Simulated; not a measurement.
# The substitutional impurity Na_Li in LiF (Fm-3m) at charge +1, part 2 of 2

One charge state (+1) of a substitutional impurity in LiF (Fm-3m), run in a cell of 54 host atoms with 1 Li taken out and 1 Na put in.

Plane-wave PAW DFT, PBEsol; relaxation and single points of a defect supercell at fixed charge in a uniform background.

So far: Set-up; Relaxation, PBEsol.

## (3) Levels and charges at this geometry

Level of this step: plane-wave PAW DFT, PBEsol; single point of a charged defect supercell on the structure relaxed with PBEsol; PAW set soft_1.

Defect states can disperse in a cell of this size, so the energy is taken again at a 2×2×2 shifted mesh, on the relaxed structure. This run also reports how far each state near the gap is spread, and the spin density at the nuclei.

The sampling is now a 2×2×2 shifted mesh.

File qp1_M1.point/input.yaml:

```yaml
crystal:
  checkpoint: "../qp1_M1.relax.run"
  host: checkpoint
total_charge: 1
basis:
  ecutwfc: 420
  xc_grid: 2
hamiltonian:
  xc: pbesol
  pseudopotentials: { kind: paw, paw: { folder: soft_1 }, xc_functional: pbe }
kpoints:
  mp_grid: { grid: [2, 2, 2], shift: [0.5, 0.5, 0.5] }
magnetization:
  spin_polarized: true
  initial_magnetization: 1
  spin_locking: { lock_magnetization: hard }
scf:
  occupations: { method: fermi_dirac, width: 0.01 }
  max_iter: 60
output:
  forces: true
  eigenvalues: true
  charged_corrections:
    epsilon: 2.09
    static_epsilon: 9.46
    defect_position: [0.666667, 0.666667, 0.333333]
  eigenstates: { localisation: true }
  populations: true
  efg: {}
checkpoint:
  read: "../qp1_M1.relax.run"
  write: "../qp1_M1.point.run"
  compress: false
  write_wavefunctions: false
  write_every: 100000
```

Run with:

```sh
$ dft run input.yaml --threads 4 --pin off --max-ram 7536MiB --backend cpu --events-out ev --progress --plain --runs-dir out
```

Numbers of over 12 decimals in the logs are rounded to 6 here.

Log:

```text
[...]
crystal.checkpoint: the structure is that of <dir>, a `relax` run, at its step 6: its result, under pbesol at a charge of 1 e; 54 atoms read, 0 with a starting moment; crystal.structure_sha256 for this input is
[...]
Crystal: 54 atoms, lattice volume = 434.138 Å³
Basis set: ecut = 420 eV, 8441 PW (Γ), exchange–correlation on 120×120×120 points (8 copies of the dense FFT grid, shifted against one another)
Bands: 192, of which v1, the nominal top of the filled ones, is band 138 counted from 1 (137 counted from 0)
Symmetry: 1 space group operations
[...]
k-points: 4 of 8 (time reversal used)
[...]
Stability of the state it starts from, as read at its close in the collinear treatment: not read negative (Ritz values of 1 − χ₀K, real part plus size of imaginary part, from 0.94 to 1.1, by its mixing steps under no symmetry); [...]
Starting moments: Σ|m| = 1 μB on 54 of 54 sites; this step starts from the density that it was given
[...]
iter 1 solved again at ethr=1.04e-5 eV; its pass at ethr=3.10e-3 eV (dr2=2.85e-2 eV) is discarded
[...]
SCF iter  12: F=-28450.084238 eV  HF=-28450.084238 eV  |F-HF|=2.66e-10  |Δ(HF+E_count)|=   6.80e-9  Δρ=5.56e-7 (↑5.18e-7 ↓5.56e-7)  dr2=2.36e-9  dr2_m=2.29e-10  M=1.000 μB ∫|m|=1.069 μB  ethr=1.53e-11  ⟨swp⟩=2.0  Hψ=2670  notcnv=0
SCF 1 converged in 12 iterations: F = -28450.084238 eV  dr2 = 2.36e-9
[...]
SCF converged after 12 iterations
[...]
Magnetization: 1.0000 μB (138.0000 up, 137.0000 down)
Absolute magnetization: 1.0695 μB (∫|ρ↑−ρ↓|, with the PAW one-centre terms)
[...]
Per-site moments (μB) at R_I (Å): [(-0.000150524, 0.784265), (0.042386, 0.816962), (-0.000201773, 0.824119), [... 51 left out ...]
Free energy (F): -28450.084238 eV
[...]
Internal energy: -28450.078193 eV  (E = F + TS)
E sigma→0 (E₀):  -28450.081216 eV
Entropy (-TS):   -0.006046 eV (-0.112 meV/atom)
Fermi energy:    1.060804 (↑ 5.705650, ↓ 1.060692) eV
[...]
--- Forces (eV/Å), atoms counted from 1 ---
  atom   1  Li     0.00758344     0.01033029     0.00467276
  atom   2  F     -0.00323264    -0.00778707     0.00532367
  [... 6 atoms left out ...]
  atom   9  Li    -0.00844199     0.00536647     0.00014294
  [... 11 atoms left out ...]
  atom  21  Li     0.00425458    -0.00878359    -0.00057187
  [... 6 atoms left out ...]
  atom  28  F      0.00775354     0.00736550     0.00911833
  [... 3 atoms left out ...]
  atom  32  F     -0.02544406    -0.01056112     0.00159259
  [... 1 atom left out ...]
  atom  34  F      0.00750472     0.02057727    -0.01138050
  atom  35  Li    -0.00692345     0.00733868     0.00872225
  [... 8 atoms left out ...]
  atom  44  F     -0.00969132    -0.02064310     0.00582312
  [... 1 atom left out ...]
  atom  46  F      0.01800732     0.00998295    -0.00815727
  [... 3 atoms left out ...]
  atom  50  F     -0.01441806    -0.00912245    -0.01466629
  atom  51  Na     0.00001461     0.00532956     0.00811294
  [... 3 atoms left out ...]
  max |Σ_I F_I| component: 2.94e-6 eV/Å
--- PAW observables at the nuclei: V_zz in 10²¹ V/m², potentials from the cell's mean, atoms counted from 1 ---
  [... 16 lines on atoms farther from the defect left out ...]
  atom   9  Li V_zz =    +0.033669   η = 0.9525   by run symmetry: allowed
            electrostatic potential = -166.798806 V   contact ρ = 92.994681 e/Å³   contact ρ_s (e/Å³): all electrons -0.004320, valence -0.004250
  [... 22 lines on atoms farther from the defect left out ...]
  atom  21  Li V_zz =    +0.033734   η = 0.9790   by run symmetry: allowed
[...]
atom  28  F  V_zz =    -1.601968   η = 0.4500   by run symmetry: allowed
[...]
atom  32  F  V_zz =    -1.591687   η = 0.4014   by run symmetry: allowed
[...]
atom  34  F  V_zz =    -1.589687   η = 0.4074   by run symmetry: allowed
[...]
atom  35  Li V_zz =    +0.035984   η = 0.7227   by run symmetry: allowed
[...]
atom  44  F  V_zz =    -1.590223   η = 0.3925   by run symmetry: allowed
[...]
atom  46  F  V_zz =    -1.580729   η = 0.4020   by run symmetry: allowed
[...]
atom  50  F  V_zz =    -1.596467   η = 0.4595   by run symmetry: allowed
[...]
atom  51  Na V_zz =    -0.030388   η = 0.3514   by run symmetry: allowed
[...]
--- Charged-cell corrections in eV (Makov–Payne, q = +1.000 e, ε = 2.090 of the electrons, 9.460 with the ions) ---
[...]
E_corr1          = +1.314032  (monopole, q²α_M/2εL)
  F Makov-Payne    = n/a  (the rows are of the electrons' constant alone; dft place-levels tells what screens the charge)
[...]
--- Band table (eV; the first three rows and the last of 8) ---
[...]
[... further k-points left out ...]
--- Löwdin populations: 54 sites ---
  site symbol       q [e]    m [muB]
     0     Li      2.2175    -0.0008
     1      F      7.6855     0.0454
  [... 6 atoms left out ...]
     8     Li      2.2160    -0.0010
  [... 11 atoms left out ...]
    20     Li      2.2160    -0.0010
  [... 6 atoms left out ...]
    27      F      7.6901     0.0432
  [... 3 atoms left out ...]
    31      F      7.6889     0.0448
  [... 1 atom left out ...]
    33      F      7.6894     0.0442
    34     Li      2.2159    -0.0009
  [... 8 atoms left out ...]
    43      F      7.6890     0.0447
  [... 1 atom left out ...]
    45      F      7.6894     0.0441
  [... 3 atoms left out ...]
    49      F      7.6902     0.0431
    50     Na      8.2158    -0.0009
  [... 3 atoms left out ...]
  spilling = 0.005454 (of n_electrons = 275.000000)
```

The job ended after 71 s (4 threads of Arm Neoverse V1, shared host; peak memory 2 GiB).

Under PBEsol at a 2×2×2 shifted mesh the largest force component on this structure is 0.03 eV/Å.

From eigenstates.tsv, first k-point; energies on the run's zero. The participation number counts the atoms that a state is spread over, of 54; bands count from 0.

| spin | band | energy (eV) | occupation | participation | largest share on | share |
| --- | --- | --- | --- | --- | --- | --- |
| down | 130 | 0.896 | 1.00 | 26.2 | F22 | 0.06 |
| down | 131 | 0.920 | 1.00 | 24.7 | F20 | 0.07 |
| down | 132 | 0.921 | 1.00 | 25.4 | F30 | 0.07 |
| down | 133 | 0.946 | 1.00 | 24.2 | F28 | 0.06 |
| down | 134 | 0.976 | 1.00 | 29.0 | F24 | 0.04 |
| down | 135 | 0.979 | 1.00 | 27.6 | F2 | 0.06 |
| down | 136 | 1.084 | 0.09 | 28.2 | F28 | 0.05 |
| down | 137 | 1.087 | 0.07 | 27.9 | F2 | 0.05 |
| down | 138 | 10.407 | 0.00 | 50.9 | Na51 | 0.04 |
| down | 139 | 11.456 | 0.00 | 49.2 | F6 | 0.04 |
| down | 140 | 11.816 | 0.00 | 49.0 | F6 | 0.03 |
| up | 132 | 0.861 | 1.00 | 27.6 | F10 | 0.05 |
| up | 133 | 0.862 | 1.00 | 24.4 | F14 | 0.06 |
| up | 134 | 0.897 | 1.00 | 29.1 | F2 | 0.05 |
| up | 135 | 0.897 | 1.00 | 29.3 | F24 | 0.04 |
| up | 136 | 1.003 | 1.00 | 28.9 | F12 | 0.04 |
| up | 137 | 1.003 | 1.00 | 28.8 | F2 | 0.05 |
| up | 138 | 10.398 | 0.00 | 50.8 | Na51 | 0.04 |
| up | 139 | 11.448 | 0.00 | 49.2 | F6 | 0.04 |
| up | 140 | 11.807 | 0.00 | 49.0 | F6 | 0.03 |
| up | 141 | 11.957 | 0.00 | 50.3 | F26 | 0.03 |
| up | 142 | 12.071 | 0.00 | 47.4 | F54 | 0.03 |

Löwdin populations of the atoms near the centre, and their excess over far atoms of the same element, which can also hold differences between inequivalent host sites (the log counts sites from 0):

| atom | distance from the centre (Å) | electrons | excess |
| --- | --- | --- | --- |
| Na51 | 0.00 | 8.216 | - |
| F34 | 2.12 | 7.689 | -0.002 |
| F32 | 2.12 | 7.689 | -0.003 |
| F46 | 2.12 | 7.689 | -0.002 |
| F28 | 2.12 | 7.690 | -0.001 |
| F44 | 2.12 | 7.689 | -0.003 |
| F50 | 2.12 | 7.690 | -0.001 |
| Li21 | 2.86 | 2.216 | -0.001 |

The largest moments in the atoms' spheres: F2 0.04, F4 0.04, F32 0.04, F44 0.04, F34 0.04, F46 0.04 μB.

Isotropic hyperfine couplings from the contact spin densities (Fermi contact term with core polarisation, no dipolar part), the largest:

| atom | isotope | distance from the centre (Å) | contact spin density (e/Å³) | A (MHz) |
| --- | --- | --- | --- | --- |
| F32 | 19F | 2.12 | 0.00759 | 4.7 |
| F44 | 19F | 2.12 | 0.00757 | 4.7 |
| F2 | 19F | 4.48 | 0.00747 | 4.7 |
| F34 | 19F | 2.12 | 0.00742 | 4.6 |
| F46 | 19F | 2.12 | 0.00742 | 4.6 |
| F4 | 19F | 4.48 | 0.00725 | 4.5 |
| F28 | 19F | 2.12 | 0.00711 | 4.4 |
| F50 | 19F | 2.12 | 0.00707 | 4.4 |
| F24 | 19F | 4.48 | 0.00652 | 4.1 |
| F12 | 19F | 4.48 | 0.00651 | 4.1 |

From the caveats of place-levels on the PBEsol run of this state at a 2×2×2 shifted mesh, each cut to its opening words:

- charge +1 (1 μB): it parts from the run at its places by a charge that spreads by about 3.4 Å along one vector (1.2 Å or more is wide), by its potential at epsilon 2.09, taken [...]
- charge +1 (1 μB): a band-filling correction moves a carrier to the host's band edge, which changes its energy by -0.164 eV
- charge +1 (1 μB): its alignment with the host at atomic sites is doubtful: the cell is too small to show whether the defect's potential has decayed: take a larger one

## (4) What came out

| Quantity | Value |
| --- | --- |
| charge | +1 |
| total moment | 1.00 μB, locked in the input |
| energy gained in the first finished relaxation of this state as set up | 0.68 eV, from the randomly displaced start |
| largest displacement from the ideal sites | 0.12 Å |
| neighbours of Na51 | F 2.12, F 2.12, F 2.12, F 2.12, F 2.12, F 2.12 Å |
| move of Na51 off its site | 0.00 Å |
| states at the filling edge | filled in part |
| largest moment in an atom's sphere | 0.04 μB on F2; 9 others come within a tenth of that |

In words: At charge +1 the cell relaxes by 0.68 eV from its start (a figure that depends in part on that start) in its first finished relaxation; after the last one (PBEsol) atoms stand up to 0.12 Å from the ideal sites. place-levels (PBEsol) holds charge +1 at 1 μB, and puts (+1/0) at 0.00 eV (with band filling) above the valence top, with a gap of 9.06 eV. The energy fell by 0.682 eV from the randomly displaced start; against the sites as typed, F28 ends farthest off, by 0.12 Å. Against a neutral run at the same places, place-levels reads the difference in charge as wide (3.35 Å where it is widest against the cell, wide from 1.20 Å); the carrier so read can be that of either run. Under PBEsol at a 2×2×2 shifted mesh, some levels at the filling edge are filled in part, under a smearing of 0.01 eV. Under PBEsol at a 2×2×2 shifted mesh, the place-levels run that reads this state adds a band-filling term of -0.16 eV, which it does where it finds carriers beyond a band edge of the host. Under PBEsol the spin or a carrier reads as spread out; as far as it is, those hyperfine couplings shrink as the cell grows and aren't those of a centre alone. Keep in mind: the images are only 8.5 Å apart; PBEsol makes the gap too small and tends to spread out bound carriers.

[Logs are printed without paths, hosts, clocks, repeated set-up lines and the standing remarks that a program may print on its own settings, such as how far it seeks lower states.]

[Hosts, paths, dates, database ids (printed as entryN), source tags and the programs' standing remarks are cut or masked in the printed files.]

[A defect's name tells the site on which it was built; relaxed atoms can leave that site.]

[For some hosts the program warned that the k-mesh of the response run may be too coarse for force constants and the static dielectric constant; such warnings are not shown here.]
